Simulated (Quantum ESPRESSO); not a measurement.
## Angle-resolved view of monolayer T-MgI2, strain +4 %

Wanted: the bands by layer, the work function or ionisation potential, and valence spectra of monolayer T-MgI2, strain +4 %. Spin–orbit coupling is left out of the bands unless a step names it.

Calculated with Quantum ESPRESSO 7.5; DFT, PBEsol, plane waves, ultrasoft GBRV pseudopotentials, scalar-relativistic.

This is a report of a sequence of runs, with most program output left out.

### Step 1. Starting point

The cell holds 3 atoms: 2 I and 1 Mg. Its edges and angles: a = 4.306 Å, b = 4.306 Å, c = 18.440 Å, α = 90.0°, β = 90.0°, γ = 120.0°. It derives from MgI2. How the cell was made: sheets cut from a layered crystal; 1 sheet; biaxial strain (%): 4. Regions: L1, 1 atom (1 I); L2, 1 atom (1 Mg); L3, 1 atom (1 I). Vacuum lies along c.

### Step 2. Relaxation

Levels and vacuum steps follow bond lengths, so the atoms are relaxed first. A dispersion term is on.

Input file relax.in:

```
&control
  calculation = 'relax'
  prefix = 'pes'
  outdir = './tmp'
  pseudo_dir = './pp'
  tprnfor = .true.
  nstep = 45
  forc_conv_thr = 0.00117
/
&system
  ibrav = 0
  nat = 3
  ntyp = 2
  ecutwfc = 40.0
  ecutrho = 200.0
  occupations = 'smearing'
  nbnd = 20
  smearing = 'fd'
  degauss = 0.00147
  vdw_corr = 'dft-d3'
  dftd3_version = 4
/
&electrons
  conv_thr = 1.8e-08
  mixing_beta = 0.3
  electron_maxstep = 120
  mixing_mode = 'local-TF'
/
&ions
/
ATOMIC_SPECIES
I 126.9045 i_pbesol_v1.uspp.F.UPF
Mg 24.3050 mg_pbesol_v1.4.uspp.F.UPF
CELL_PARAMETERS angstrom
 4.305600000 0.000000000 0.000000000
 -2.152800000 3.728758979 0.000000000
 0.000000000 0.000000000 18.440000000
ATOMIC_POSITIONS crystal
I 0.333333333 0.666666667 0.593275488
Mg 0.000000000 0.000000000 0.500000000
I 0.666666667 0.333333333 0.406724512
K_POINTS automatic
6 6 1 0 0 0
```

Command:

```sh
OMP_NUM_THREADS=1 mpirun -n 4 pw.x -nk 4 -in relax.in > relax.out
```

Run time: 3.2 min. Hardware: 4 MPI ranks of Intel Xeon at 2.70GHz, shared host.

Relaxation path:

```csv
step,energy less that of the first step (eV),largest force (eV/Å)
1,0.0000,0.5237
2,-0.0109,0.4837
3,-0.0218,0.4381
4,-0.0361,0.3682
5,-0.0529,0.2580
6,-0.0666,0.0842
7,-0.0682,0.0039
8,-0.0682,0.0000
```

The atoms that moved most (Å):

```csv
atom,dx,dy,dz,length
I3,0.000,0.000,0.126,0.126
I1,0.000,0.000,-0.126,0.126
```

Final coordinates:

```
CELL_PARAMETERS angstrom
4.30560 0.00000 0.00000
-2.15280 3.72876 0.00000
0.00000 0.00000 18.44000
ATOMIC_POSITIONS crystal
I 0.33333 0.66667 0.58646
Mg 0.00000 0.00000 0.50000
I 0.66667 0.33333 0.41354
```

This step gave:

```
free energy       : -3478.1869 eV
Fermi energy      : -2.179 eV
gap on the k-mesh : 3.723 eV
```

From the first step to the last the energy fell by 0.068 eV, and the largest move was 0.13 Å (I3 and 1 other atom alike).

### Step 3. Self-consistent run

The self-consistent run comes first.

Input file scf.in:

```
&control
  calculation = 'scf'
  prefix = 'pes'
  outdir = './tmp'
  pseudo_dir = './pp'
  tprnfor = .true.
/
&system
  ibrav = 0
  nat = 3
  ntyp = 2
  ecutwfc = 40.0
  ecutrho = 200.0
  occupations = 'smearing'
  nbnd = 20
  smearing = 'fd'
  degauss = 0.00147
/
&electrons
  conv_thr = 1.8e-08
  mixing_beta = 0.3
  electron_maxstep = 120
  mixing_mode = 'local-TF'
/
ATOMIC_SPECIES
I 126.9045 i_pbesol_v1.uspp.F.UPF
Mg 24.3050 mg_pbesol_v1.4.uspp.F.UPF
CELL_PARAMETERS angstrom
 4.305600080 0.000000000 0.000000000
 -2.152800040 3.728757310 0.000000000
 0.000000000 0.000000000 18.440002510
ATOMIC_POSITIONS crystal
I 0.333333330 0.666666670 0.586462120
Mg 0.000000000 0.000000000 0.500000000
I 0.666666670 0.333333330 0.413537880
K_POINTS automatic
6 6 1 0 0 0
```

Command:

```sh
OMP_NUM_THREADS=1 mpirun -n 4 pw.x -nk 4 -in scf.in > scf.out
```

Elapsed: 40 s, on 4 MPI ranks.

Numbers from this step:

```
free energy : -3477.6488 eV
```

### Step 4. Planar potential and vacuum level

pp.x writes the bare plus Hartree potential and average.x takes its planar mean, whose flat part in the vacuum is the vacuum level.

Input file pp.in:

```
&inputpp
  prefix = 'pes'
  outdir = './tmp'
  filplot = 'v.dat'
  plot_num = 11
/
```

Input file average.in:

```
1
v.dat
1.0
400
3
3.779
```

Command:

```sh
OMP_NUM_THREADS=1 pp.x -in pp.in > pp.out
OMP_NUM_THREADS=1 average.x < average.in > average.out
```

Wall time 4.8 s (1 MPI rank).

This step gave:

| Property | Result |
| --- | --- |
| ionisation potential, upper face | 6.710 eV |
| upper vacuum level less the lowest empty level (Kohn–Sham affinity) | 2.987 eV |
| ionisation potential, lower face | 6.710 eV |

From the valence-band maximum. Table of planar mean, electrostatic potential by z:

z (Å), planar mean, electrostatic potential (eV) and a bar from the least value:
```
      0.0       6.71 ##############################
      0.5       6.71 ##############################
      1.0       6.71 ##############################
      1.5       6.71 ##############################
      2.0       6.71 ##############################
      2.5       6.71 ##############################
      3.0       6.71 ##############################
      3.5       6.71 ##############################
      4.0       6.71 ##############################
      4.5       6.71 ##############################
      5.0       6.69 ##############################
      5.5       6.62 ##############################
      6.0       6.31 #############################
      6.5       4.93 ###########################
      7.0      -1.29 ###############
      7.5      -8.89 
      8.0      -6.94 ####
      8.5      -0.84 ###############
      9.0      -2.47 ############
      9.5      -2.08 #############
     10.0      -1.27 ###############
     10.5      -7.67 ##
     11.0      -8.36 #
     11.5      -0.20 #################
     12.0       5.21 ###########################
     12.5       6.37 #############################
     13.0       6.63 ##############################
     13.5       6.69 ##############################
     14.0       6.71 ##############################
     14.5       6.71 ##############################
     15.0       6.71 ##############################
     15.5       6.71 ##############################
     16.0       6.71 ##############################
     16.5       6.71 ##############################
     17.0       6.71 ##############################
     17.5       6.71 ##############################
     18.0       6.71 ##############################
```

### Step 5. Bands by layer

The bands are solved at chosen points on the fixed potential, and their plane-wave coefficients give each state's share by layer.

Input file bands.in:

```
&control
  calculation = 'bands'
  prefix = 'pes'
  outdir = './tmp'
  pseudo_dir = './pp'
  verbosity = 'high'
/
&system
  ibrav = 0
  nat = 3
  ntyp = 2
  ecutwfc = 40.0
  ecutrho = 200.0
  occupations = 'smearing'
  nbnd = 20
  smearing = 'fd'
  degauss = 0.00147
/
&electrons
  conv_thr = 1.8e-08
  mixing_beta = 0.3
  electron_maxstep = 120
  mixing_mode = 'local-TF'
  diago_full_acc = .true.
/
ATOMIC_SPECIES
I 126.9045 i_pbesol_v1.uspp.F.UPF
Mg 24.3050 mg_pbesol_v1.4.uspp.F.UPF
CELL_PARAMETERS angstrom
 4.305600080 0.000000000 0.000000000
 -2.152800040 3.728757310 0.000000000
 0.000000000 0.000000000 18.440002510
ATOMIC_POSITIONS crystal
I 0.333333330 0.666666670 0.586462120
Mg 0.000000000 0.000000000 0.500000000
I 0.666666670 0.333333330 0.413537880
K_POINTS crystal
48
 0.33333333 0.33333333 0.00000000 1
 0.31666667 0.31666667 0.00000000 1
 0.30000000 0.30000000 0.00000000 1
 0.28333333 0.28333333 0.00000000 1
 0.26666667 0.26666667 0.00000000 1
 0.25000000 0.25000000 0.00000000 1
 ! [... 40 more points ...]
 0.36666667 0.26666667 0.00000000 1
 0.35000000 0.30000000 0.00000000 1
```

Command:

```sh
OMP_NUM_THREADS=1 mpirun -n 4 pw.x -nk 4 -in bands.in > bands.out
```

The job ended after 50 s (4 MPI ranks).

A(k,E), total over k along the path and E. Zero: valence-band maximum.

Values in eV⁻¹, 12 rows by 16 columns, each cell a mean:
```
0.21 0.34 0.72 1.47 2.02 1.91 1.76 1.80 1.88 1.37 1.18 1.32 1.41 1.33 0.46 0.21
0.76 0.76 0.79 0.83 0.93 1.13 1.01 1.10 1.11 0.88 0.50 0.30 0.27 0.32 0.70 0.75
0.11 0.11 0.12 0.12 0.16 0.43 0.79 0.64 0.24 0.23 0.55 0.74 0.77 0.66 0.22 0.11
0.05 0.05 0.06 0.06 0.07 0.10 0.12 0.11 0.08 0.07 0.08 0.09 0.10 0.08 0.06 0.05
0.07 0.07 0.08 0.09 0.11 0.14 0.16 0.15 0.12 0.11 0.09 0.09 0.09 0.08 0.07 0.07
0.32 0.39 0.52 0.66 0.92 1.30 1.63 1.46 1.12 0.90 0.67 0.50 0.43 0.38 0.34 0.32
1.55 1.70 1.97 2.06 2.45 2.75 2.51 2.65 2.63 2.31 2.25 2.33 2.38 2.15 1.77 1.56
1.85 1.72 1.57 1.60 1.08 0.41 0.30 0.33 0.70 1.17 1.15 0.92 0.86 1.14 1.61 1.84
1.40 1.31 1.11 0.87 0.76 0.74 0.74 0.74 0.75 0.82 1.09 1.32 1.31 1.33 1.36 1.40
0.17 0.16 0.13 0.09 0.08 0.07 0.07 0.07 0.07 0.09 0.12 0.22 0.32 0.29 0.21 0.17
0.05 0.05 0.04 0.04 0.03 0.03 0.03 0.03 0.03 0.03 0.04 0.05 0.05 0.05 0.05 0.05
0.02 0.02 0.02 0.02 0.02 0.02 0.02 0.02 0.02 0.02 0.02 0.02 0.02 0.02 0.02 0.02
```
Columns: k along the path (Å⁻¹) from 0 to 2.30; rows upwards: E (eV) from -6.49 to 6.30.

A(k,E), top over k along the path and E. Zero: valence-band maximum.

Values in eV⁻¹, 12 rows by 16 columns, each cell a mean:
```
0.06 0.09 0.21 0.41 0.53 0.44 0.37 0.39 0.47 0.38 0.33 0.38 0.42 0.39 0.13 0.05
0.19 0.18 0.18 0.18 0.21 0.28 0.26 0.28 0.27 0.20 0.12 0.08 0.08 0.08 0.17 0.19
0.03 0.03 0.03 0.03 0.04 0.11 0.19 0.15 0.06 0.05 0.12 0.16 0.17 0.15 0.05 0.03
0.01 0.01 0.02 0.02 0.02 0.03 0.03 0.03 0.02 0.02 0.02 0.02 0.03 0.02 0.02 0.01
0.02 0.02 0.02 0.03 0.03 0.04 0.05 0.04 0.04 0.03 0.03 0.03 0.03 0.03 0.02 0.02
0.10 0.12 0.16 0.20 0.28 0.41 0.52 0.46 0.35 0.28 0.21 0.16 0.14 0.12 0.11 0.10
0.49 0.54 0.63 0.66 0.76 0.84 0.77 0.81 0.81 0.72 0.69 0.71 0.75 0.69 0.57 0.49
0.58 0.51 0.44 0.45 0.31 0.12 0.08 0.09 0.20 0.33 0.34 0.27 0.26 0.34 0.49 0.57
0.38 0.35 0.29 0.22 0.19 0.19 0.19 0.19 0.19 0.21 0.29 0.36 0.37 0.38 0.38 0.38
0.05 0.04 0.03 0.03 0.02 0.02 0.02 0.02 0.02 0.02 0.03 0.06 0.09 0.08 0.06 0.05
0.01 0.01 0.01 0.01 0.01 0.01 0.01 0.01 0.01 0.01 0.01 0.01 0.01 0.01 0.01 0.01
0.01 0.01 0.01 0.01 0.01 0.01 0.01 0.01 0.01 0.01 0.01 0.01 0.01 0.01 0.01 0.01
```
Columns: k along the path (Å⁻¹) from 0 to 2.30; rows upwards: E (eV) from -6.49 to 6.30.

A(k,E), middle over k along the path and E. Zero: valence-band maximum.

Values in eV⁻¹, 12 rows by 16 columns, each cell a mean:
```
0.056 0.089 0.166 0.260 0.308 0.254 0.190 0.216 0.253 0.199 0.197 0.228 0.212 0.202 0.091 0.054
0.220 0.229 0.227 0.214 0.188 0.168 0.131 0.150 0.193 0.194 0.113 0.059 0.044 0.068 0.187 0.220
0.028 0.031 0.031 0.027 0.028 0.070 0.123 0.101 0.042 0.050 0.142 0.200 0.185 0.161 0.055 0.029
0.009 0.010 0.011 0.010 0.011 0.013 0.016 0.014 0.012 0.011 0.014 0.019 0.020 0.015 0.011 0.009
0.009 0.010 0.012 0.012 0.013 0.015 0.016 0.015 0.014 0.012 0.012 0.013 0.012 0.011 0.010 0.009
0.035 0.048 0.063 0.073 0.086 0.109 0.135 0.121 0.095 0.080 0.066 0.052 0.039 0.038 0.037 0.035
0.161 0.180 0.184 0.179 0.228 0.269 0.245 0.259 0.255 0.227 0.245 0.279 0.253 0.214 0.171 0.162
0.196 0.232 0.251 0.243 0.157 0.070 0.055 0.060 0.110 0.173 0.168 0.131 0.105 0.141 0.190 0.196
0.211 0.216 0.207 0.198 0.204 0.211 0.215 0.213 0.208 0.202 0.214 0.226 0.186 0.188 0.198 0.211
0.025 0.027 0.023 0.018 0.016 0.016 0.016 0.016 0.016 0.017 0.022 0.039 0.048 0.043 0.031 0.025
0.007 0.007 0.007 0.006 0.006 0.005 0.005 0.005 0.006 0.006 0.007 0.008 0.007 0.007 0.007 0.007
0.003 0.004 0.004 0.003 0.003 0.003 0.003 0.003 0.003 0.003 0.003 0.004 0.003 0.003 0.003 0.003
```
Columns: k along the path (Å⁻¹) from 0 to 2.30; rows upwards: E (eV) from -6.49 to 6.30.

Peaks of A(k,E) at the labelled points: for each region the eleven nearest the zero at most, each over 6 % of that point's highest, and the highest may be left out; weight and spread sum the levels within three half widths or 0.3 eV, so near peaks share levels. Peaks of the spectral function, the first 40 of 48 rows:

```csv
point,weight on,E (eV),A (1/eV),weight near the peak,rms spread of levels (eV)
K,total,-2.91,1.872,1,0
K,total,-2.19,3.476,2,0
K,total,-1.55,2.008,1,0
K,total,-0.41,3.283,2,0
K,total,4.71,1.625,1,0
K,top,-2.91,0.489,0.255,0
K,top,-2.19,0.991,0.565,0
K,top,-1.55,0.693,0.36,0
K,top,-0.41,1.037,0.631,0
K,top,4.71,0.406,0.249,0
K,middle,-2.91,0.287,0.156,0
K,middle,-2.19,0.527,0.315,0
K,middle,-0.41,0.355,0.217,0
K,middle,4.71,0.481,0.298,0
Γ,total,-2.57,1.652,1,0
Γ,total,-0.27,5.608,5,0.147
Γ,total,3.91,1.745,1,0
Γ,total,4.75,1.804,1,0
Γ,top,-2.57,0.424,0.255,0
Γ,top,-0.25,1.716,1.562,0.149
Γ,top,3.91,0.419,0.239,0
Γ,top,4.75,0.469,0.265,0
Γ,top,6.33,0.84,0.791,0.184
Γ,middle,-2.57,0.491,0.305,0
Γ,middle,-0.27,0.557,0.448,0.133
Γ,middle,3.91,0.277,0.162,0
Γ,middle,4.75,0.225,0.122,0
M,total,-3.19,1.761,1,0
M,total,-2.51,1.806,1,0
M,total,-1.05,2.979,2,0.084
M,total,-0.33,3.345,2,0.035
M,total,3.73,1.639,1,0
M,total,5.59,1.856,2,0.258
M,total,6.09,1.88,2,0.258
M,top,-3.19,0.473,0.265,0
M,top,-2.51,0.543,0.303,0
M,top,-1.05,0.904,0.604,0.084
M,top,-0.33,1.086,0.653,0.034
M,top,3.73,0.369,0.222,0
M,top,5.59,0.551,0.59,0.258
```

States with weight above 0.08 nearest the zero at K of the zone, within the window kept, -3.2 to 6.4 eV (levels that the program groups as degenerate share a row):

```csv
E (eV),"weight, total","weight, top","weight, middle"
-2.91,1.00,0.26,0.16
-2.18,2.00,0.56,0.32
-1.54,1.00,0.36,0.02
-0.40,2.00,0.63,0.22
4.71,1.00,0.25,0.30
```

States with weight above 0.08 nearest the zero at Γ of the zone, within the window kept, -3.2 to 6.4 eV (levels that the program groups as degenerate share a row):

```csv
E (eV),"weight, total","weight, top","weight, middle"
-2.56,1.00,0.26,0.30
-0.33,2.00,0.62,0.18
-0.22,1.00,0.28,0.14
0.00,2.00,0.66,0.12
3.91,1.00,0.24,0.16
4.76,1.00,0.27,0.12
6.05,1.00,0.15,0.02
6.29,1.00,0.31,0.03
```

States with weight above 0.08 nearest the zero at M of the zone, within the window kept, -3.2 to 6.4 eV (levels that the program groups as degenerate share a row):

```csv
E (eV),"weight, total","weight, top","weight, middle"
-3.20,1.00,0.27,0.16
-2.51,1.00,0.30,0.13
-1.15,1.00,0.30,0.11
-0.98,1.00,0.31,0.14
-0.36,1.00,0.29,0.14
-0.30,1.00,0.36,0.03
3.72,1.00,0.22,0.25
5.58,1.00,0.30,0.10
6.10,1.00,0.29,0.20
```

### Step 6. Outcome

| Item | Value |
| --- | --- |
| ionisation potential | 6.71 eV |
| electron affinity (Kohn–Sham) | 2.99 eV |

The valence top of monolayer T-MgI2, strain +4 % lies 6.71 eV below the vacuum and the lowest empty level 2.99 eV. The gap on the path is indirect, from a point between Γ and M to M. The strain counts from the parent's lattice, not from this functional's own. Spin–orbit coupling is left out, which matters for the heavy atoms here. The affinity uses the Kohn–Sham gap, which is too small, so the true affinity is lower and the true ionisation potential usually higher.

[Logs are printed without paths, hosts, clocks, repeated set-up lines and the standing remarks that a program may print on its own settings, such as how far it seeks lower states.]

[Hosts, paths, dates, database ids (printed as entryN), source tags and the programs' standing remarks are cut or masked in the printed files.]

[Maps of the electrostatic potential energy from the unnamed code leave out the sawtooth potential of an applied field or a dipole correction, so their vacuum need not be flat; work functions include it.]
